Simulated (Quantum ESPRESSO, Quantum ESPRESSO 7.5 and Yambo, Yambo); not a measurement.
## Excitons of CdSe (Cadmoselite): kernels and approximations

How far does the k mesh set the exciton binding of CdSe (Cadmoselite)?

Method: PBE and many-body steps on it, plane waves, in Quantum ESPRESSO 7.5 and Yambo 5.3.0.

The database entry behind the starting cell differs from later determinations by our own check (inner coordinate of an old entry), so it need not match the best structure at ambient conditions.

### 1. Set-up

The structure is hexagonal, space group P6_3mc (No. 186). Conventional cell: a = 4.300 Å, b = 4.300 Å, c = 7.020 Å, α = 90.00°, β = 90.00°, γ = 120.00°. Nearest to Cd lie 4 Se at 2.61 to 2.70 Å. Nearest to Se lie 4 Cd at 2.61 to 2.70 Å. Farther neighbours and most contacts between anions are not listed.

The cell and positions come from the Crystallography Open Database and are kept as given unless a step says otherwise.

### 2. Empty states on the mesh, 3×3×2 mesh, 209 bands

This step: Quantum ESPRESSO 7.5; DFT, PBE, plane waves, norm-conserving pseudopotentials.

The sums over transitions need many empty states on a uniform mesh; this step solves for them.

pw.in reads:

```
&control
  calculation = 'nscf'
  prefix = 'x'
  outdir = 'o'
  pseudo_dir = 'pseudo'
/
&system
  ibrav = 0
  nat = 4
  ntyp = 2
  ecutwfc = 104.0
  nbnd = 209
  force_symmorphic = .true.
/
&electrons
  conv_thr = 1e-9
  electron_maxstep = 80
  diago_full_acc = .true.
  diago_thr_init = 5e-6
/
ATOMIC_SPECIES
  Cd 112.41 Cd.upf
  Se 78.971 Se.upf
CELL_PARAMETERS angstrom
  4.3000000000 -0.0000000000 0.0000000000
  -2.1500000000 3.7239092363 0.0000000000
  0.0000000000 0.0000000000 7.0200000000
ATOMIC_POSITIONS crystal
  Cd 0.3333333333 0.6666666667 0.0000000000
  Cd 0.6666666667 0.3333333333 0.5000000000
  Se 0.3333333333 0.6666666667 0.3850000000
  Se 0.6666666667 0.3333333333 0.8850000000
K_POINTS automatic
  3 3 2 0 0 0
```

Started as:

```sh
$ OMP_NUM_THREADS=1 mpirun -n 8 pw.x -nk 4 -in pw.in > pw.out
```

Output:

```text
Program PWSCF v.7.5 starts

     This program is part of the open-source Quantum ESPRESSO suite
     for quantum simulation of materials; please cite
         "P. Giannozzi et al., J. Phys.:Condens. Matter 21 395502 (2009);
         "P. Giannozzi et al., J. Phys.:Condens. Matter 29 465901 (2017);
         "P. Giannozzi et al., J. Chem. Phys. 152 154105 (2020);
     in publications or presentations arising from this work. More details at

     Atomic positions and unit cell read from directory:
     o/x.save/

     Message from routine setup:
[...]
-198.9189-198.9189-138.3998-138.3998-138.3998-138.3998-138.3898-138.3898
[...]
29.4740  30.1992  30.2950  30.9267  31.7287  32.2547  32.8525  32.8990
     [... 15 further rows ...]
    74.9697  75.0777  75.1005  75.3662  75.8376  76.2510  76.5876  76.7828
    77.6605

          k = 0.0000 0.3849-0.3063 ( 13604 PWs)   bands (ev):

     [... further k-points ...]

     highest occupied, lowest unoccupied level (ev):     8.0927    8.7964

     XML data file, pseudopotentials, collected wavefunctions

=------------------------------------------------------------------------------=
   JOB DONE.
=------------------------------------------------------------------------------=
```

The job ended after 47 s (8 MPI ranks of Arm Neoverse V2, shared host; peak memory 1.4 GiB).

Numbers from this step:

```yaml
gap: 0.7038 eV
k_of_the_valence_top: 0, 0, 0
k_of_the_conduction_bottom: 0, 0, 0
least_direct_gap: 0.7038 eV
k_points_computed: 6
lowest_point_of_the_top_converged_band_above_the_valence_top: 68.0740 eV
```

On this mesh the gap is 0.704 eV.

The density comes from a self-consistent run that is not shown.

### 3. Conversion and set-up

This step: Yambo 5.3.0; conversion and set-up on PBE, plane waves, norm-conserving pseudopotentials.

The states are converted to the many-body program's format and the q mesh is built.

Started as:

```sh
$ (cd o/x.save; p2y > p2y.log; mv SAVE ../..); yambo > setup.log
```

Output:

```text
 Yambo, version 5.3.0

 [02] CORE Variables Setup
 =========================

  [02.01] Unit cells
  ==================

  Cell kind             :  HCP
  Atoms in the cell     :  Cd  Se
  number of Cd atoms    :  2
  number of Se atoms    :  2

  List of atomic masses
  Mass of Cd    :  112.4100
  Mass of Se    :  78.97100

  List of atomic coordinates    : [cc]
  Cd1       : -0.40629E-09   4.6914       0.0000      order 1
  Cd2       :  4.062911  2.345723  6.632939  order 2
  Se1       : -0.40629E-09   4.6914       5.1074      order 3
[...]
IBZ Q-points                                      :   6
 BZ  Q-points                                      :  18

 K/Q-points units:
 rlu = crystal or reduced units; cc = cartesian coordinates; iku = interal k-units

 Q [1]          [rlu]:  0.000000  0.000000  0.000000
 Q [2]          [rlu]:  0.000000  0.000000 -0.500000
 Q [3]          [rlu]: -0.12136E-16  0.33333       0.0000
 Q [4]          [rlu]: -0.12136E-16  0.33333     -0.50000
 Q [5]          [rlu]:  0.333333  0.333333  0.000000
 Q [6]          [rlu]:  0.333333  0.333333 -0.500000

  [03.01] X indexes
  =================

   [03.01.01] Sigma indexes
   ========================

 [06] Game Over & Game summary
```

### 4. Screening and self-energy, 3×3×2 mesh, 209 bands, screening to 129.3 eV

Now the one-shot GW correction: screening in the RPA, then the self-energy of the levels asked for.

This step: G0W0 on PBE, plane waves, norm-conserving pseudopotentials.

gw1.in reads:

```
HF_and_locXC
gw0
dyson
ppa
em1d
rim_cut
RandQpts= 1000000
RandGvec= 1 RL
EXXRLvcs= 104 Ry
VXCRLvcs= 416 Ry
Chimod= "HARTREE"
% BndsRnXp
 1 | 209 |
%
NGsBlkXp= 9.5 Ry
% LongDrXp
 1 | 1 | 1 |
%
% GbndRnge
 1 | 209 |
%
DysSolver= "n"
ExtendOut
PPAPntXp= 27.21138 eV
% QPkrange
 1 | 1 | 43 | 46 |
%
```

Started as:

```sh
$ OMP_NUM_THREADS=1 mpirun -n 8 yambo -F gw1.in -J gw1 -C gw1 > gw1.log
```

Output:

```text
 Yambo, version 5.3.0

 [02] CORE Variables Setup
 =========================

  [... cell, symmetries and grids as in the set-up ...]

  [02.05] Energies & Occupations
  ==============================

  [X] === General ===
  [X] Electronic Temperature                        :  0.000000  0.000000 [eV K]
  [X] Bosonic    Temperature                        :  0.000000  0.000000 [eV K]
  [X] Finite Temperature mode                       : no
  [X] El. density                                   :  0.78285E+24 [cm-3]
[...]
Sx RL components                                 :  13597

   QP @ state[ 1 ] K range                          :  1  1
   QP @ state[ 1 ] b range                          :   43   46
   GF energies kind                                 : Perdew, Burke & Ernzerhof(X)+Perdew, Burke & Ernzerhof(C)
   GF WF`s kind                                     : Perdew, Burke & Ernzerhof(X)+Perdew, Burke & Ernzerhof(C)
   Xs energies kind                                 : Perdew, Burke & Ernzerhof(X)+Perdew, Burke & Ernzerhof(C)
   Xs WF`s kind                                     : Perdew, Burke & Ernzerhof(X)+Perdew, Burke & Ernzerhof(C)

 [11] Game Over & Game summary
```

Numbers from this step:

* G0W0 gap on the points computed: 1.285 eV
* starting gap on the mesh: 0.7038 eV
* k of the valence top: 0, 0, 0
* k of the conduction bottom: 0, 0, 0
* least direct G0W0 gap on the computed points: 1.285 eV

The gap on the mesh goes from 0.70 eV to 1.28 eV, a correction of +0.58 eV.

The gap opens by 0.581 eV; the next steps shift the empty bands rigidly by 0.581 eV.

### 5. Empty states on the mesh, 3×3×2 mesh, 70 bands

This step: Quantum ESPRESSO 7.5; DFT, PBE, plane waves, norm-conserving pseudopotentials.

Edit pw.in of step 2 so:

```diff
@@ -11,3 +11,3 @@
   ecutwfc = 104.0
-  nbnd = 209
+  nbnd = 70
   force_symmorphic = .true.
```

Started as:

```sh
$ OMP_NUM_THREADS=1 mpirun -n 8 pw.x -nk 4 -in pw.in > pw.out
```

Output:

```text
[banner, memory and clock lines left out]
Program PWSCF v.7.5 starts

     Atomic positions and unit cell read from directory:
     o/x.save/

     Message from routine setup:
     using ibrav=0 with symmetry is DISCOURAGED, use correct ibrav instead

     bravais-lattice index     =            0
     lattice parameter (alat)  =       8.1258  a.u.
     unit-cell volume          =     758.5798 (a.u.)^3
     number of atoms/cell      =            4
     number of atomic types    =            2
     number of electrons       =        88.00
[...]
23.3792  23.3792  28.5747  28.5747  29.0279  29.0280

          k = 0.0000 0.3849 0.0000 ( 13583 PWs)   bands (ev):

  -198.9189-198.9189-138.3998-138.3998-138.3998-138.3998-138.3898-138.3898
[...]
14.7798  15.5747  15.9608  16.3187  17.2305  18.1529  18.2361  19.4113
    20.7821  21.2836  22.2430  22.4263  22.7778  23.3458  23.5239  24.2642
    24.5371  24.6265  25.0299  25.5927  26.5945  28.4794

          k = 0.0000 0.3849-0.3063 ( 13604 PWs)   bands (ev):

     [... further k-points ...]

     highest occupied, lowest unoccupied level (ev):     8.0927    8.7964

     XML data file, pseudopotentials, collected wavefunctions
```

It took 6.6 s on 8 MPI ranks; peak memory 0.8 GiB.

Numbers from this step:

```yaml
gap: 0.7038 eV
k_of_the_valence_top: 0, 0, 0
k_of_the_conduction_bottom: 0, 0, 0
least_direct_gap: 0.7038 eV
k_points_computed: 6
lowest_point_of_the_top_converged_band_above_the_valence_top: 18.22 eV
```

On this mesh the gap is 0.704 eV.

### 6. Conversion and set-up

This step: Yambo 5.3.0; conversion and set-up on PBE, plane waves, norm-conserving pseudopotentials.

Started as:

```sh
$ (cd o/x.save; p2y > p2y.log; mv SAVE ../..); yambo > setup.log
```

Output:

```text
 Yambo, version 5.3.0

 [02] CORE Variables Setup
 =========================

  [02.01] Unit cells
  ==================

  Cell kind             :  HCP
  Atoms in the cell     :  Cd  Se
  number of Cd atoms    :  2
  number of Se atoms    :  2

  List of atomic masses
  Mass of Cd    :  112.4100
  Mass of Se    :  78.97100

  List of atomic coordinates    : [cc]
  Cd1       : -0.40629E-09   4.6914       0.0000      order 1
  Cd2       :  4.062911  2.345723  6.632939  order 2
  Se1       : -0.40629E-09   4.6914       5.1074      order 3
[...]
IBZ Q-points                                      :   6
 BZ  Q-points                                      :  18

 K/Q-points units:
 rlu = crystal or reduced units; cc = cartesian coordinates; iku = interal k-units

 Q [1]          [rlu]:  0.000000  0.000000  0.000000
 Q [2]          [rlu]:  0.000000  0.000000 -0.500000
 Q [3]          [rlu]: -0.12136E-16  0.33333       0.0000
 Q [4]          [rlu]: -0.12136E-16  0.33333     -0.50000
 Q [5]          [rlu]:  0.333333  0.333333  0.000000
 Q [6]          [rlu]:  0.333333  0.333333 -0.500000

  [03.01] X indexes
  =================

   [03.01.01] Sigma indexes
   ========================

 [06] Game Over & Game summary
```

[end of part 1 of 4]

[Paths, hosts, dates, memory and timing lines, banners, echoed tables and standing remarks are left out of the program output.]

[Logs are printed without paths, hosts, clocks, repeated set-up lines and the standing remarks that a program may print on its own settings, such as how far it seeks lower states.]

[Runs of the session that timed out or met a known fault of the program may be left out.]

[Hosts, paths, dates, database ids (printed as entryN), source tags and the programs' standing remarks are cut or masked in the printed files.]
